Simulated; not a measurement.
## Collinear magnetic orders of CrSe2

Aim: find out whether CrSe2 carries moments, and which collinear order costs least.

Calculated with an electronic-structure code; PBEsol with U = 3.5 eV on Cr d; plane-wave spin-polarised DFT, collinear, default PAW files, self-consistent single point.

Most raw output is cut from this account.

## Step 1: Starting point

The structure is trigonal, space group P-3m1 (No. 164). The conventional cell has a = 3.528 Å, b = 3.528 Å, c = 5.773 Å, α = 90.00°, β = 90.00°, γ = 120.00°. Nearest to Cr lie 6 Se at 2.49 Å. Nearest to Se lie 3 Cr at 2.49 Å. Farther neighbours and most contacts between anions are not listed.

## Step 2: Run 1 (ferro +)

The first start has every moment pointing the same way.

input.yaml reads:

```yaml
crystal:
  lattice:
    - [3.5280658036, 0.0, 0.0]
    - [-1.7640329018, 3.0553946121, 0.0]
    - [0.0, 0.0, 5.7730268628]
  atoms:
    - { symbol: Cr, position: [0.0, 0.0, 0.0], spin: 3.0 }
    - { symbol: Se, position: [0.66666667, 0.33333333, 0.75285101] }
    - { symbol: Se, position: [0.33333333, 0.66666667, 0.24714899] }
magnetization:
  spin_polarized: true
kpoints:
  mp_grid: { grid: [8, 8, 4] }
hamiltonian:
  xc: pbesol
  hubbard: { sites: [{ species: Cr, l: d, u_eff: 3.5 }] }
scf:
  occupations: { method: fermi_dirac, width: 0.02 }
checkpoint:
  write: ground.run
  compress: false
  write_wavefunctions: false
  write_every: 100000
```

Command:

```console
> dft run input.yaml --threads 4 --pin off --max-ram 8192MiB --backend cpu --events-out ev --progress --plain --runs-dir out
```

Wall time 3.1 s (4 threads of Arm Neoverse V2, shared host); peak memory 0.44 GiB.

Site moment by atom:

| atom | site moment (μB) |
| --- | --- |
| Cr1 | 2.96 |
| Se2 | -0.25 |
| Se3 | -0.25 |

The run ends ferromagnetic, with moments up to 2.96 μB.

## Step 3: Start 2: antiferro q=(0,1/2,1/2) +−

Wavevectors q are in fractions of the reciprocal vectors of the first cell as typed.

Opposed moments come next.

The shells start from the occupation matrices of the lowest run so far, in the hope that the orders share one orbital state.

This order needs a doubled cell of 6 atoms.

input.yaml reads:

```yaml
crystal:
  lattice:
    - [3.5280658036, 0.0, 0.0]
    - [-3.5280658036, 6.1107892242, 0.0]
    - [-1.7640329018, 3.0553946121, 5.7730268628]
  atoms:
    - { symbol: Cr, position: [0.0, 0.0, 0.0], spin: 3.0 }
    - { symbol: Cr, position: [0.0, 0.5, 0.0], spin: -3.0 }
    - { symbol: Se, position: [0.66666667, 0.79024116, 0.75285101] }
    - { symbol: Se, position: [0.66666667, 0.29024116, 0.75285101] }
    - { symbol: Se, position: [0.33333333, 0.20975884, 0.24714899] }
    - { symbol: Se, position: [0.33333333, 0.70975884, 0.24714899] }
magnetization:
  spin_polarized: true
kpoints:
  mp_grid: { grid: [8, 4, 8] }
hamiltonian:
  xc: pbesol
  hubbard:
    occupation_matrices:
      a0_more:
        matrix:
          - [0.9652, 0.0, 0.0, 0.0, 0.0]
          - [0.0, 0.7134, 0.0, 0.0, -0.1677]
          - [0.0, 0.0, 0.7134, -0.1677, 0.0]
          - [0.0, 0.0, -0.1677, 0.852, 0.0]
          - [0.0, -0.1677, 0.0, 0.0, 0.852]
      a0_less:
        matrix:
          - [0.0671, 0.0, 0.0, 0.0, 0.0]
          - [0.0, 0.2101, 0.0, 0.0, 0.0985]
          - [0.0, 0.0, 0.2101, 0.0985, 0.0]
          - [0.0, 0.0, 0.0985, 0.1399, 0.0]
          - [0.0, 0.0985, 0.0, 0.0, 0.1399]
    sites:
      - { site: 0, l: d, u_eff: 3.5, starting_ns: [{ spin: up, occupation_matrix: a0_more }, { spin: down, occupation_matrix: a0_less }] }
      - { site: 1, l: d, u_eff: 3.5, starting_ns: [{ spin: up, occupation_matrix: a0_less }, { spin: down, occupation_matrix: a0_more }] }
scf:
  occupations: { method: fermi_dirac, width: 0.02 }
  lower_state_search: "off"
checkpoint:
  write: ground.run
  compress: false
  write_wavefunctions: false
  write_every: 100000
output:
  write_density: true
  write_potential: true
  elf: true
  volumetric_format: npy
```

Wall time 13 s (4 threads); peak memory 1.1 GiB.

Site moment by atom:

| atom | site moment (μB) |
| --- | --- |
| Cr1 | 2.90 |
| Cr2 | -2.90 |
| Se3 | 0.04 |
| Se4 | -0.04 |
| Se5 | 0.04 |
| Se6 | -0.04 |

The run ends antiferromagnetic, with moments up to 2.90 μB, 32.0 meV an atom above the first run in free energy.

## Step 4: Order 3, typed as antiferro q=(0,1/2,0) +−

The density is converged from the given moments; the state reached depends on that start.

The shells start from the occupation matrices of the lowest run so far, in the hope that the orders share one orbital state.

The cell is doubled to 6 atoms to hold this order.

This run holds the same structure in another cell (c 6.766 → 5.773 Å, α 58.6 → 90.0°, β 105.1 → 90.0°).

input.yaml, the sections that differ from step 3:

```yaml
crystal:
  lattice:
    - [3.5280658036, 0.0, 0.0]
    - [-3.5280658036, 6.1107892242, 0.0]
    - [0.0, 0.0, 5.7730268628]
  atoms:
    - { symbol: Cr, position: [0.0, 0.0, 0.0], spin: 3.0 }
    - { symbol: Cr, position: [0.0, 0.5, 0.0], spin: -3.0 }
    - { symbol: Se, position: [0.66666667, 0.166666665, 0.75285101] }
    - { symbol: Se, position: [0.66666667, 0.666666665, 0.75285101] }
    - { symbol: Se, position: [0.33333333, 0.333333335, 0.24714899] }
    - { symbol: Se, position: [0.33333333, 0.833333335, 0.24714899] }
kpoints:
  mp_grid: { grid: [8, 4, 4] }
# magnetization, hamiltonian, scf, checkpoint: as in step 3
# output: removed
```

The job ended after 7.2 s (4 threads; peak memory 0.85 GiB; 28 s of CPU time).

Site moment by atom:

| atom | site moment (μB) |
| --- | --- |
| Cr1 | 2.90 |
| Cr2 | -2.90 |
| Se3 | -0.06 |
| Se4 | 0.06 |
| Se5 | 0.06 |
| Se6 | -0.06 |

The run ends antiferromagnetic, with moments up to 2.90 μB, 31.0 meV an atom above the first run in free energy.

## Step 5: Start 4: antiferro q=(0,0,1/2) +−

A self-consistent run from these starting moments shows which magnetic state they lead to.

The shells start from the occupation matrices of the lowest run so far, in the hope that the orders share one orbital state.

This order needs a doubled cell of 6 atoms.

This run holds the same structure in another cell (b 7.056 → 3.528 Å, c 5.773 → 11.546 Å).

input.yaml, the sections that differ from step 4:

```yaml
crystal:
  lattice:
    - [3.5280658036, 0.0, 0.0]
    - [-1.7640329018, 3.0553946121, 0.0]
    - [0.0, 0.0, 11.5460537256]
  atoms:
    - { symbol: Cr, position: [0.0, 0.0, 0.0], spin: 3.0 }
    - { symbol: Cr, position: [0.0, 0.0, 0.5], spin: -3.0 }
    - { symbol: Se, position: [0.66666667, 0.33333333, 0.376425505] }
    - { symbol: Se, position: [0.66666667, 0.33333333, 0.876425505] }
    - { symbol: Se, position: [0.33333333, 0.66666667, 0.123574495] }
    - { symbol: Se, position: [0.33333333, 0.66666667, 0.623574495] }
kpoints:
  mp_grid: { grid: [8, 8, 2] }
# magnetization, hamiltonian, scf, checkpoint: as in step 4
```

Wall time 3.5 s (4 threads); peak memory 0.65 GiB.

The run ends antiferromagnetic, with moments up to 3.00 μB.

## Step 6: Run 5 (ferro +)

The same order again, its shells started from the orbital state of the lowest run.

input.yaml reads:

```yaml
crystal:
  lattice:
    - [3.5280658036, 0.0, 0.0]
    - [-1.7640329018, 3.0553946121, 0.0]
    - [0.0, 0.0, 5.7730268628]
  atoms:
    - { symbol: Cr, position: [0.0, 0.0, 0.0], spin: 3.0 }
    - { symbol: Se, position: [0.66666667, 0.33333333, 0.75285101] }
    - { symbol: Se, position: [0.33333333, 0.66666667, 0.24714899] }
magnetization:
  spin_polarized: true
kpoints:
  mp_grid: { grid: [8, 8, 4] }
hamiltonian:
  xc: pbesol
  hubbard:
    occupation_matrices:
      a0_more:
        matrix:
          - [0.9672, 0.0, 0.0, 0.0, 0.0]
          - [0.0, 0.7195, 0.0, 0.0, -0.1623]
          - [0.0, 0.0, 0.7195, -0.1623, 0.0]
          - [0.0, 0.0, -0.1623, 0.8543, 0.0]
          - [0.0, -0.1623, 0.0, 0.0, 0.8543]
      a0_less:
        matrix:
          - [0.0647, 0.0, 0.0, 0.0, 0.0]
          - [0.0, 0.2049, 0.0, 0.0, 0.0946]
          - [0.0, 0.0, 0.2049, 0.0946, 0.0]
          - [0.0, 0.0, 0.0946, 0.1351, 0.0]
          - [0.0, 0.0946, 0.0, 0.0, 0.1351]
    sites:
      - { site: 0, l: d, u_eff: 3.5, starting_ns: [{ spin: up, occupation_matrix: a0_more }, { spin: down, occupation_matrix: a0_less }] }
scf:
  occupations: { method: fermi_dirac, width: 0.02 }
  lower_state_search: "off"
checkpoint:
  write: ground.run
  compress: false
  write_wavefunctions: false
  write_every: 100000
```

Wall time 2.8 s (4 threads); peak memory 0.44 GiB.

The run ends ferromagnetic, with moments up to 2.96 μB.

It ends on the same state as the earlier run of this order.

## Step 7: Start 6: antiferro q=(0,1/2,0) +−

The same order again, its shells started from the orbital state of the lowest run.

Edit input.yaml of step 6 so:

```diff
@@ -3,3 +3,3 @@
     - [3.5280658036, 0.0, 0.0]
-    - [-1.7640329018, 3.0553946121, 0.0]
+    - [-3.5280658036, 6.1107892242, 0.0]
     - [0.0, 0.0, 5.7730268628]
@@ -7,4 +7,7 @@
     - { symbol: Cr, position: [0.0, 0.0, 0.0], spin: 3.0 }
-    - { symbol: Se, position: [0.66666667, 0.33333333, 0.75285101] }
-    - { symbol: Se, position: [0.33333333, 0.66666667, 0.24714899] }
+    - { symbol: Cr, position: [0.0, 0.5, 0.0], spin: -3.0 }
+    - { symbol: Se, position: [0.66666667, 0.166666665, 0.75285101] }
+    - { symbol: Se, position: [0.66666667, 0.666666665, 0.75285101] }
+    - { symbol: Se, position: [0.33333333, 0.333333335, 0.24714899] }
+    - { symbol: Se, position: [0.33333333, 0.833333335, 0.24714899] }
 magnetization:
@@ -12,3 +15,3 @@
 kpoints:
-  mp_grid: { grid: [8, 8, 4] }
+  mp_grid: { grid: [8, 4, 4] }
 hamiltonian:
@@ -33,2 +36,3 @@
       - { site: 0, l: d, u_eff: 3.5, starting_ns: [{ spin: up, occupation_matrix: a0_more }, { spin: down, occupation_matrix: a0_less }] }
+      - { site: 1, l: d, u_eff: 3.5, starting_ns: [{ spin: up, occupation_matrix: a0_less }, { spin: down, occupation_matrix: a0_more }] }
 scf:
```

It took 7.3 s on 4 threads; peak memory 0.86 GiB.

The run ends antiferromagnetic, with moments up to 2.90 μB, 31.0 meV an atom above the first run in free energy.

It ends on the same state as the earlier run of this order.

## Step 8: Start 7: antiferro q=(0,1/2,1/2) +−

The same order again, its shells started from the orbital state of the lowest run.

input.yaml, the sections that differ from step 7:

```yaml
crystal:
  lattice:
    - [3.5280658036, 0.0, 0.0]
    - [-3.5280658036, 6.1107892242, 0.0]
    - [-1.7640329018, 3.0553946121, 5.7730268628]
  atoms:
    - { symbol: Cr, position: [0.0, 0.0, 0.0], spin: 3.0 }
    - { symbol: Cr, position: [0.0, 0.5, 0.0], spin: -3.0 }
    - { symbol: Se, position: [0.66666667, 0.79024116, 0.75285101] }
    - { symbol: Se, position: [0.66666667, 0.29024116, 0.75285101] }
    - { symbol: Se, position: [0.33333333, 0.20975884, 0.24714899] }
    - { symbol: Se, position: [0.33333333, 0.70975884, 0.24714899] }
kpoints:
  mp_grid: { grid: [8, 4, 8] }
# magnetization, hamiltonian, scf, checkpoint: as in step 7
```

The job ended after 11 s (4 threads; peak memory 1.1 GiB; 43 s of CPU time).

The run ends antiferromagnetic, with moments up to 2.90 μB, 32.0 meV an atom above the first run in free energy.

It ends on the same state as the earlier run of this order.

## Step 9: The states side by side

Lowest of the starts tried; no proof of the ground state. Ranking, by row:

| typed order | final state | order kept | energy over the lowest (meV an atom) | energy (meV a magnetic atom) | largest moment (μB) | net moment (μB a cell) | atoms |
| --- | --- | --- | --- | --- | --- | --- | --- |
| antiferro q=(0,0,1/2) +- | antiferromagnetic | yes | 0 | 0 | 3.001 | 0 | 6 |
| ferro + | ferromagnetic | yes | 0.018 | 0.054 | 2.964 | 2.587 | 3 |
| antiferro q=(0,1/2,0) +- | antiferromagnetic | yes | 31.01 | 93.04 | 2.901 | 0 | 6 |
| antiferro q=(0,1/2,1/2) +- | antiferromagnetic | yes | 32.01 | 96.02 | 2.896 | 0 | 6 |

## Step 10: Against a Heisenberg model

Couplings from a run on the lowest state (constrained moments), the nearest shells, then any above a tenth of the largest J:

| pair | distance (Å) | mean J (meV) | range within the shell (meV) |
| --- | --- | --- | --- |
| Cr–Cr | 3.53 | 9.55 | 0 |
| Cr–Cr | 5.77 | 3.23 | 0 |
| Cr–Cr | 6.11 | 2.56 | 0 |
| Cr–Cr | 6.77 | 0.656 | 0 |
| Cr–Cr | 7.06 | 0.710 | 0 |
| Cr–Cr | 8.41 | -0.462 | 0.50 |
| Cr–Cr | 9.12 | 0.0722 | 0 |
| Cr–Cr | 9.33 | -0.00800 | 0 |

With E = −Σ J e·e over ordered pairs, summed pair by pair out to 10.98 Å, the orders cost (meV a magnetic atom):

| typed order | self-consistent | from the couplings |
| --- | --- | --- |
| antiferro q=(0,0,1/2) +- | 0.0 | 0.0 |
| ferro + | 0.1 | -21.0 |
| antiferro q=(0,1/2,0) +- | 93.0 | 80.6 |
| antiferro q=(0,1/2,1/2) +- | 96.0 | 93.1 |

## Step 11: What came out

| Item | Value |
| --- | --- |
| lowest state found | antiferromagnetic (typed antiferro q=(0,0,1/2) +−) |
| largest site moment in that state | 3.00 μB |
| net moment a cell in that state | 0 μB |
| next state | ferromagnetic, 0.0538 meV a magnetic atom higher |

What this shows: Of the runs that finished, the antiferromagnetic state from the start «antiferro q=(0,0,1/2) +−» lies lowest, with moments up to 3.00 μB, 0.054 meV a magnetic atom below the next, a ferromagnetic state. The two lowest states lie so close that the mesh, the functional or spin–orbit coupling could swap them. The moments on Cr change by no more than 4 % between the orders, so they keep their size. A coupling run on the lowest state with moments reads a negative rotation (-44 meV a cell at q = (0.00, 0.00, 0.33) of its cell, a point of a coarse mesh), so another order, collinear or not, may lie lower; for orders in the ranking the self-consistent energies outweigh this reading. The couplings rank the orders otherwise than the self-consistent runs; why was not tested. The smearing matters: by the energies extrapolated to zero width, «ferro +» would come first. These are free energies at a smearing of 0.02 eV; extrapolated to zero width the step to the next state is -0.0692 meV a magnetic atom.

**Limits.** The k meshes of the cells are not all equivalent, which blurs small differences. Only free energies at a smearing of 0.02 eV are compared; with states at the Fermi level the differences shift at zero width. Only 4 distinct end states were reached, which is no proof of the ground state: further patterns and wavevectors are not in the ranking. The cell is a computed entry of a database, at its computed volume; whether it is the phase that this substance takes at low temperature was not checked, so the results belong to this structure alone. The program's own search for lower states was off in the run that this rests on. This state has no gap, for one spin at least. Whether the real crystal is a metal was not checked: correlation or a distortion that this level or cell lacks can open a gap in such compounds, and a U can create order in a metal.

[Logs and program files are shortened in this print: banners, set-up blocks, solver, clock and traceback lines can be left out without a mark of their own.]

[Logs are printed without paths, hosts, clocks, repeated set-up lines and the standing remarks that a program may print on its own settings, such as how far it seeks lower states.]

[Hosts, paths, dates, database ids (printed as entryN), source tags and the programs' standing remarks are cut or masked in the printed files.]

[Where a cell is said to come from a database of computed structures, the database is the Materials Project.]
